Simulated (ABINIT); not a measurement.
# Beyond one shot: Sr3BiN (Pm-3m), part 2 of 2

Wanted: G0W0 and self-consistent gaps of Sr3BiN (Pm-3m), with the cost of the cycles.

ABINIT 10.8.3; LDA and many-body steps on it, plane waves. Known limits of the many-body steps: not at the basis limit; model gap, bands may invert with spin-orbit coupling; screening runs away on this mesh; no spin-orbit coupling; coarse k mesh.

So far. Step 5 (evGW0, cycle 1): Against G0W0 in ABINIT (2×2×2 mesh, 161 bands, screening to 130.6 eV, Godby-Needs plasmon pole), the gap moves by +0.012 eV. This first cycle still uses the starting levels; it takes the full correction, at all points of the mesh, and its linearised value is 0.429 eV. Step 6 (evGW0, cycle 2): Against the cycle before, the gap moves by −0.001 eV.

## Step 7: Screening, 2×2×2 mesh, 161 bands, screening to 130.6 eV

This step: RPA screening on LDA, plane waves, norm-conserving pseudopotentials.

The input, run.abi:

```
acell 3*1.0 Angstrom
rprim 
  5.234939930000 0.000000000000 0.000000000000
  0.000000000000 5.234939930000 0.000000000000
  0.000000000000 0.000000000000 5.234939930000
ntypat 3
znucl 38 83 7
natom 5
typat 1 1 1 2 3
xred 
  0.500000000000 0.500000000000 0.000000000000
  0.000000000000 0.500000000000 0.500000000000
  0.500000000000 0.000000000000 0.500000000000
  0.000000000000 0.000000000000 0.000000000000
  0.500000000000 0.500000000000 0.500000000000
pp_dirpath "pseudos"
pseudos "Sr.upf, Bi.upf, N.upf"
ecut 36
ngkpt 2 2 2
nshiftk 1
shiftk 0 0 0
kptopt 1
chksymbreak 0
istwfk *1
occopt 1
irdwfk 1
optdriver 3
nband 161
ecuteps 4.8
inclvkb 2
awtr 1
symchi 1
gwcalctyp 10
mbpt_sciss 0.397 eV
nqptdm 1
qptdm 
  0 0 0
indata_prefix "in"
outdata_prefix "out"
tmpdata_prefix "tmp"
```

Launch:

```console
OMP_NUM_THREADS=1 mpirun -n 4 abinit run.abi > log
```

Numbers of over 12 decimals in the logs are rounded to 6 here.

Output:

```text
.Version 10.8.3 of ABINIT. v10.8.2 released Aug 2026.

 Symmetries : space group Pm -3 m (#221); Bravais cP (primitive cubic)
[... echo of the input left out ...]
== DATASET  1 ==================================================================
-   mpi_nproc: 4, omp_nthreads: 1 (-1 if OMP is not activated)

--- !DatasetInfo
iteration_state: {dtset: 1, }
dimensions: {natom: 5, nkpt: 4, mband: 161, nsppol: 1, nspinor: 1, nspden: 1, mpw: 10026, }
cutoff_energies: {ecut:  36.0, pawecutdg:  -1.0, }
electrons: {nelect:   5.80000000E+01, charge:   0.00000000E+00, occopt:   1.00000000E+00, tsmear:   1.00000000E-02, }

 SCREENING: Calculation of the susceptibility and dielectric matrices

 Based on a program developped by R.W. Godby, V. Olevano, G. Onida, and L. Reining.
 Incorporated in ABINIT by V. Olevano, G.-M. Rignanese, and M. Torrent.
.Using double precision arithmetic ; gwpc =  8

[... cell and pseudopotentials left out ...]
--------------------------------------------------------------------------------

 ==== K-mesh for the wavefunctions ====
 Number of points in the irreducible wedge :     4
[... list of points left out ...]
 Together with 48 symmetry operations and time-reversal symmetry
 yields     8 points in the full Brillouin Zone.

 ==== Q-mesh for the screening function ====
 Number of points in the irreducible wedge :     4
[... list of points left out ...]
 Together with 48 symmetry operations and time-reversal symmetry
 yields     8 points in the full Brillouin Zone.

 setmesh: FFT mesh size selected  =    40x   40x   40
          total number of points  =        64000

 vcoul_init : cutoff-mode = AUXILIARY_FUNCTION
 q-points for optical limit:   1
     1)      0.000010    0.000020    0.000030

 Dielectric matrix will be calculated only for some
 selected q points provided by the user through the input variables
 nqptdm and qptdm

- screening: taking advantage of time-reversal symmetry
- Maximum band index for partially occupied states nbvw = 29
- Remaining bands to be divided among processors   nbcw = 132
- Number of bands treated by each node ~33

 rdqps: reading QP wavefunctions of the previous step
        looking for file in_QPS
 file not found, 1st iteration initialized with KS eigenelements

 screening : performing a first self-consistency
 update of the energies in W by a scissor operator
 applying a scissor operator of [eV] :   0.397

 Number of electrons calculated from density =   58.0000; Expected =   58.0000
 average of density, n =  0.059910
 r_s =    1.5854
 omega_plasma =   23.6104 [eV]

 calculating chi0 at frequencies [eV] :
  1    0.000000E+00    0.000000E+00
  2    0.000000E+00    2.361042E+01

--------------------------------------------------------------------------------
  q-point number  1        q = ( 0.000000, 0.000000, 0.000000) [r.l.u.]
--------------------------------------------------------------------------------
[... chi0 elements left out ...]
 For q-point:  0.000010 0.000020 0.000030
  dielectric constant = 347.4836
  dielectric constant without local fields = 375.1363

  Average fulfillment of the sum rule on Im[epsilon] for q-point    1 :     68.39  [%]
[... wings left out ...]
== END DATASET(S) ==============================================================
================================================================================

 -outvars: echo values of variables after computation  --------
           etotal      0.0000000000E+00
            nband         161
             nkpt           4
          spgroup         221
 [... the other variables as echoed above ...]

 Calculation completed.
```

Elapsed: 34 s, on 4 MPI ranks of Arm Neoverse V1, shared host; peak memory 1.8 GiB; 2.2 min of CPU time.

This step gave:

```yaml
eps_infinity_with_local_fields_on_this_mesh_along_the_program_s_q_direction: 347.5
the_same_without_local_fields: 375.1
plasma_frequency: 23.61 eV
plane_waves_in_the_screening_matrix: 461
```

This screening uses the functional's bands under a rigid shift, the mean opening of the cycle before.

## Step 8: Screening, 2×2×2 mesh, 161 bands, screening to 130.6 eV

This step: RPA screening on LDA from quasiparticle energies, plane waves, norm-conserving pseudopotentials.

Changes to run.abi since step 7:

```diff
@@ -32,7 +32,9 @@
 symchi 1
+irdqps 1
 gwcalctyp 10
-mbpt_sciss 0.397 eV
-nqptdm 1
+nqptdm 3
 qptdm 
-  0 0 0
+  0.5000000000 0.0000000000 0.0000000000
+  0.5000000000 0.5000000000 0.0000000000
+  0.5000000000 0.5000000000 0.5000000000
 indata_prefix "in"
```

The input, mrgscr.stdin:

```
2
merged
q0_SCR
out_SCR
1
```

Launch:

```console
OMP_NUM_THREADS=1 mpirun -n 4 abinit run.abi > log; mrgscr < mrgscr.stdin
```

Output:

```text
.Version 10.8.3 of ABINIT. v10.8.2 released Aug 2026.

 Symmetries : space group Pm -3 m (#221); Bravais cP (primitive cubic)
[... echo of the input left out ...]
== DATASET  1 ==================================================================
-   mpi_nproc: 4, omp_nthreads: 1 (-1 if OMP is not activated)

--- !DatasetInfo
iteration_state: {dtset: 1, }
dimensions: {natom: 5, nkpt: 4, mband: 161, nsppol: 1, nspinor: 1, nspden: 1, mpw: 10026, }
cutoff_energies: {ecut:  36.0, pawecutdg:  -1.0, }
[...]
q-point number  1        q = ( 0.500000, 0.000000, 0.000000) [r.l.u.]
--------------------------------------------------------------------------------
[... chi0 elements left out ...]
  Average fulfillment of the sum rule on Im[epsilon] for q-point    2 :     75.14  [%]

--------------------------------------------------------------------------------
  q-point number  2        q = ( 0.500000, 0.500000, 0.000000) [r.l.u.]
--------------------------------------------------------------------------------
[... chi0 elements left out ...]
  Average fulfillment of the sum rule on Im[epsilon] for q-point    3 :     72.86  [%]

 [... 1 further q-points ...]
```

Run time: 26 s. Hardware: 4 MPI ranks; peak memory 1.5 GiB.

Numbers from this step:

```
plasma frequency                    : 23.61 eV
plane waves in the screening matrix : 461
```

This screening reads the quasiparticle levels of the cycle before.

## Step 9: evGW, cycle 1

This step: evGW on LDA, plane waves, norm-conserving pseudopotentials.

Changes to run.abi since step 8:

```diff
@@ -26,12 +26,10 @@
 irdwfk 1
-optdriver 3
+optdriver 4
 nband 161
-ecuteps 4.8
-inclvkb 2
-awtr 1
-symchi 1
-irdqps 1
 gwcalctyp 10
-nqptdm 3
-qptdm 
+ecutsigx 36
+symsigma 1
+nkptgw 4
+kptgw 
+  0.0000000000 0.0000000000 0.0000000000
   0.5000000000 0.0000000000 0.0000000000
@@ -39,2 +37,11 @@
   0.5000000000 0.5000000000 0.5000000000
+bdgw 
+  24 39
+  24 39
+  24 39
+  24 39
+ecuteps 4.8
+irdscr 1
+ppmodel 1
+irdqps 1
 indata_prefix "in"
```

Launch:

```console
OMP_NUM_THREADS=1 mpirun -n 4 abinit run.abi > log
```

Output:

```text
.Version 10.8.3 of ABINIT. v10.8.2 released Aug 2026.

 Symmetries : space group Pm -3 m (#221); Bravais cP (primitive cubic)
[... echo of the input left out ...]
== DATASET  1 ==================================================================
-   mpi_nproc: 4, omp_nthreads: 1 (-1 if OMP is not activated)

--- !DatasetInfo
iteration_state: {dtset: 1, }
dimensions: {natom: 5, nkpt: 4, mband: 161, nsppol: 1, nspinor: 1, nspden: 1, mpw: 10026, }
cutoff_energies: {ecut:  36.0, pawecutdg:  -1.0, }
[...]
.  kptgw no:  2; Maximum DeltaE = (   0.042   0.000) for band index: 16
.  kptgw no:  3; Maximum DeltaE = (   0.165  -0.000) for band index:  4
.  kptgw no:  4; Maximum DeltaE = (   0.045   0.000) for band index:  1

== END DATASET(S) ==============================================================
================================================================================

 -outvars: echo values of variables after computation  --------
           etotal      0.0000000000E+00
            nband         161
             nkpt           4
          spgroup         221
 [... the other variables as echoed above ...]

 Calculation completed.
```

Run time: 2.4 min. Hardware: 4 MPI ranks; peak memory 2 GiB; 9.7 min of CPU time.

This step gave:

```
quasiparticle gap on the mesh                         : 0.5260 eV
gap of the density functional on the mesh             : 0.2585 eV
k of the valence top                                  : 0, 0, 0
k of the conduction bottom                            : 0, 0, 0
least direct quasiparticle gap on the computed points : 0.5260 eV
```

Against G0W0 in ABINIT (2×2×2 mesh, 161 bands, screening to 130.6 eV, Godby-Needs plasmon pole), the gap moves by +0.097 eV.

## Step 10: Screening, 2×2×2 mesh, 161 bands, screening to 130.6 eV

This step: RPA screening on LDA, plane waves, norm-conserving pseudopotentials.

Changes to run.abi since step 9:

```diff
@@ -26,22 +26,13 @@
 irdwfk 1
-optdriver 4
+optdriver 3
 nband 161
+ecuteps 4.8
+inclvkb 2
+awtr 1
+symchi 1
 gwcalctyp 10
-ecutsigx 36
-symsigma 1
-nkptgw 4
-kptgw 
-  0.0000000000 0.0000000000 0.0000000000
-  0.5000000000 0.0000000000 0.0000000000
-  0.5000000000 0.5000000000 0.0000000000
-  0.5000000000 0.5000000000 0.5000000000
-bdgw 
-  24 39
-  24 39
-  24 39
-  24 39
-ecuteps 4.8
-irdscr 1
-ppmodel 1
-irdqps 1
+mbpt_sciss 0.469 eV
+nqptdm 1
+qptdm 
+  0 0 0
 indata_prefix "in"
```

Output:

```text
.Version 10.8.3 of ABINIT. v10.8.2 released Aug 2026.

 Symmetries : space group Pm -3 m (#221); Bravais cP (primitive cubic)
[... echo of the input left out ...]
== DATASET  1 ==================================================================
-   mpi_nproc: 4, omp_nthreads: 1 (-1 if OMP is not activated)

--- !DatasetInfo
iteration_state: {dtset: 1, }
dimensions: {natom: 5, nkpt: 4, mband: 161, nsppol: 1, nspinor: 1, nspden: 1, mpw: 10026, }
cutoff_energies: {ecut:  36.0, pawecutdg:  -1.0, }
[...]
[... chi0 elements left out ...]
 For q-point:  0.000010 0.000020 0.000030
  dielectric constant = 317.0387
  dielectric constant without local fields = 340.7096

  Average fulfillment of the sum rule on Im[epsilon] for q-point    1 :     68.57  [%]
[... wings left out ...]
== END DATASET(S) ==============================================================
================================================================================

 -outvars: echo values of variables after computation  --------
           etotal      0.0000000000E+00
            nband         161
             nkpt           4
          spgroup         221
 [... the other variables as echoed above ...]

 Calculation completed.
```

The job ended after 34 s (4 MPI ranks; peak memory 1.8 GiB; 2.2 min of CPU time).

Numbers from this step:

```
ε∞ with local fields, on this mesh, along the program's q direction : 317.0
the same without local fields                                       : 340.7
plasma frequency                                                    : 23.61 eV
plane waves in the screening matrix                                 : 461
```

This screening uses the functional's bands under a rigid shift, the mean opening of the cycle before.

## Step 11: Screening, 2×2×2 mesh, 161 bands, screening to 130.6 eV

This step: RPA screening on LDA from quasiparticle energies, plane waves, norm-conserving pseudopotentials.

Changes to run.abi since step 10:

```diff
@@ -32,7 +32,9 @@
 symchi 1
+irdqps 1
 gwcalctyp 10
-mbpt_sciss 0.469 eV
-nqptdm 1
+nqptdm 3
 qptdm 
-  0 0 0
+  0.5000000000 0.0000000000 0.0000000000
+  0.5000000000 0.5000000000 0.0000000000
+  0.5000000000 0.5000000000 0.5000000000
 indata_prefix "in"
```

mrgscr.stdin is that of step 8.

Launch:

```console
OMP_NUM_THREADS=1 mpirun -n 4 abinit run.abi > log; mrgscr < mrgscr.stdin
```

Output:

```text
.Version 10.8.3 of ABINIT. v10.8.2 released Aug 2026.

 Symmetries : space group Pm -3 m (#221); Bravais cP (primitive cubic)
[... echo of the input left out ...]
== DATASET  1 ==================================================================
-   mpi_nproc: 4, omp_nthreads: 1 (-1 if OMP is not activated)

--- !DatasetInfo
iteration_state: {dtset: 1, }
dimensions: {natom: 5, nkpt: 4, mband: 161, nsppol: 1, nspinor: 1, nspden: 1, mpw: 10026, }
cutoff_energies: {ecut:  36.0, pawecutdg:  -1.0, }
[...]
q-point number  1        q = ( 0.500000, 0.000000, 0.000000) [r.l.u.]
--------------------------------------------------------------------------------
[... chi0 elements left out ...]
  Average fulfillment of the sum rule on Im[epsilon] for q-point    2 :     75.26  [%]

--------------------------------------------------------------------------------
  q-point number  2        q = ( 0.500000, 0.500000, 0.000000) [r.l.u.]
--------------------------------------------------------------------------------
[... chi0 elements left out ...]
  Average fulfillment of the sum rule on Im[epsilon] for q-point    3 :     72.96  [%]

 [... 1 further q-points ...]
```

It took 26 s on 4 MPI ranks; peak memory 1.5 GiB; 1.7 min of CPU time.

Numbers from this step:

```yaml
plasma_frequency: 23.61 eV
plane_waves_in_the_screening_matrix: 461
```

This screening reads the quasiparticle levels of the cycle before.

## Step 12: evGW, cycle 2

This step: evGW on LDA, plane waves, norm-conserving pseudopotentials.

Changes to run.abi since step 11:

```diff
@@ -26,12 +26,10 @@
 irdwfk 1
-optdriver 3
+optdriver 4
 nband 161
-ecuteps 4.8
-inclvkb 2
-awtr 1
-symchi 1
-irdqps 1
 gwcalctyp 10
-nqptdm 3
-qptdm 
+ecutsigx 36
+symsigma 1
+nkptgw 4
+kptgw 
+  0.0000000000 0.0000000000 0.0000000000
   0.5000000000 0.0000000000 0.0000000000
@@ -39,2 +37,11 @@
   0.5000000000 0.5000000000 0.5000000000
+bdgw 
+  24 39
+  24 39
+  24 39
+  24 39
+ecuteps 4.8
+irdscr 1
+ppmodel 1
+irdqps 1
 indata_prefix "in"
```

Launch:

```console
OMP_NUM_THREADS=1 mpirun -n 4 abinit run.abi > log
```

Output:

```text
.Version 10.8.3 of ABINIT. v10.8.2 released Aug 2026.

 Symmetries : space group Pm -3 m (#221); Bravais cP (primitive cubic)
[... echo of the input left out ...]
== DATASET  1 ==================================================================
-   mpi_nproc: 4, omp_nthreads: 1 (-1 if OMP is not activated)

--- !DatasetInfo
iteration_state: {dtset: 1, }
dimensions: {natom: 5, nkpt: 4, mband: 161, nsppol: 1, nspinor: 1, nspden: 1, mpw: 10026, }
cutoff_energies: {ecut:  36.0, pawecutdg:  -1.0, }
[...]
.  kptgw no:  2; Maximum DeltaE = (  -0.002   0.000) for band index: 16
.  kptgw no:  3; Maximum DeltaE = (  -0.016  -0.000) for band index:  4
.  kptgw no:  4; Maximum DeltaE = (   0.001   0.000) for band index:  1

== END DATASET(S) ==============================================================
================================================================================

 -outvars: echo values of variables after computation  --------
           etotal      0.0000000000E+00
            nband         161
             nkpt           4
          spgroup         221
 [... the other variables as echoed above ...]

 Calculation completed.
```

Elapsed: 2.4 min, on 4 MPI ranks; peak memory 2 GiB.

This step gave:

| Property | Result |
| --- | --- |
| quasiparticle gap on the mesh | 0.5280 eV |
| gap of the density functional on the mesh | 0.2585 eV |
| k of the valence top | 0, 0, 0 |
| k of the conduction bottom | 0, 0, 0 |
| least direct quasiparticle gap on the computed points | 0.5280 eV |

Against the cycle before, the gap moves by +0.002 eV.

## Step 13: The runs together

Times are wall times on 4 MPI ranks of Arm Neoverse V1, shared host, good to a factor of about two. A run's time includes the screening step that it read.

```
           run   mesh  bands  screening cutoff (eV)  DFT gap (eV)  gap on the mesh (eV)  direct (eV)  ε∞ used     time
          G0W0  2×2×2    161                  130.6         0.259                 0.429        0.429   762.72     68 s
evGW0, cycle 1  2×2×2    161                  130.6         0.259                 0.441        0.441   762.72  3.3 min
evGW0, cycle 2  2×2×2    161                  130.6         0.259                 0.440        0.440   762.72  3.3 min
 evGW, cycle 1  2×2×2    161                  130.6         0.259                 0.526        0.526   347.48  3.4 min
 evGW, cycle 2  2×2×2    161                  130.6         0.259                 0.528        0.528   317.04  3.4 min
```

## Step 14: Outcome

| Item | Value |
| --- | --- |
| G0W0 | 0.429 eV |
| evGW0, cycle 1 | 0.441 eV |
| evGW0, cycle 2 | 0.440 eV |
| evGW, cycle 1 | 0.526 eV |
| evGW, cycle 2 | 0.528 eV |
| known limits | not at the basis limit; model gap, bands may invert with spin-orbit coupling; screening runs away on this mesh; no spin-orbit coupling; coarse k mesh |

Only the bands that the input lists are updated; the others, empty or deep, keep the functional's energies or take a rigid shift. The evGW loop starts from the last levels of evGW0, so its cycles and time come on top of those. evGW0 ends at 0.44 eV, +0.01 eV from G0W0, after 2 cycles that took 4.8 min beside the first screening; the last moved the gap by 0.001 eV. evGW ends at 0.53 eV, +0.10 eV from G0W0, after 2 cycles that took 6.8 min beside the first screening; the last moved the gap by 0.002 eV. Bands and cutoff are finite, so the gap is not at the basis limit. The miss can reach some tenths of an eV and take either sign; the mesh is an error of its own. The 2×2×2 mesh is coarse for this cell, which bears on the long-range parts of exchange and screening. Where an edge is built on 6p states of lead, bismuth or thallium, scalar-relativistic gaps usually stand too wide, by a few tenths to over one eV. With atoms this heavy and so narrow a gap, spin-orbit coupling can invert the bands. These scalar-relativistic gaps are then model values, not to be set against experiment, and a spin-orbit change taken from DFT can't simply be added. On this mesh the RPA ε∞ passes 90, more than nearly any semiconductor shows; a coarse mesh does this where one point with a narrow direct gap carries much weight. The screening is then too strong, and the G0W0 gap should not be taken as the material's. In the updated screening the q = 0 part is built from Kohn-Sham bands under a rigid shift, the other q from the quasiparticle levels.

[Paths, hosts, dates, memory and timing lines, banners, echoed tables and standing remarks are left out of the program output.]

[Logs are printed without paths, hosts, clocks, repeated set-up lines and the standing remarks that a program may print on its own settings, such as how far it seeks lower states.]

[Runs of the session that timed out or met a known fault of the program may be left out.]

[Hosts, paths, dates, database ids (printed as entryN), source tags and the programs' standing remarks are cut or masked in the printed files.]

[G0W0 gaps are taken among the corrected bands and points alone; a level outside them can change the order at an edge.]

[Where the unnamed code stands beside ABINIT at settings called matched, ABINIT's density can come from a denser mesh and the files from another edition; pairs whose starting gaps differed by over 0.03 eV were left out, so agreement reads better than it is.]
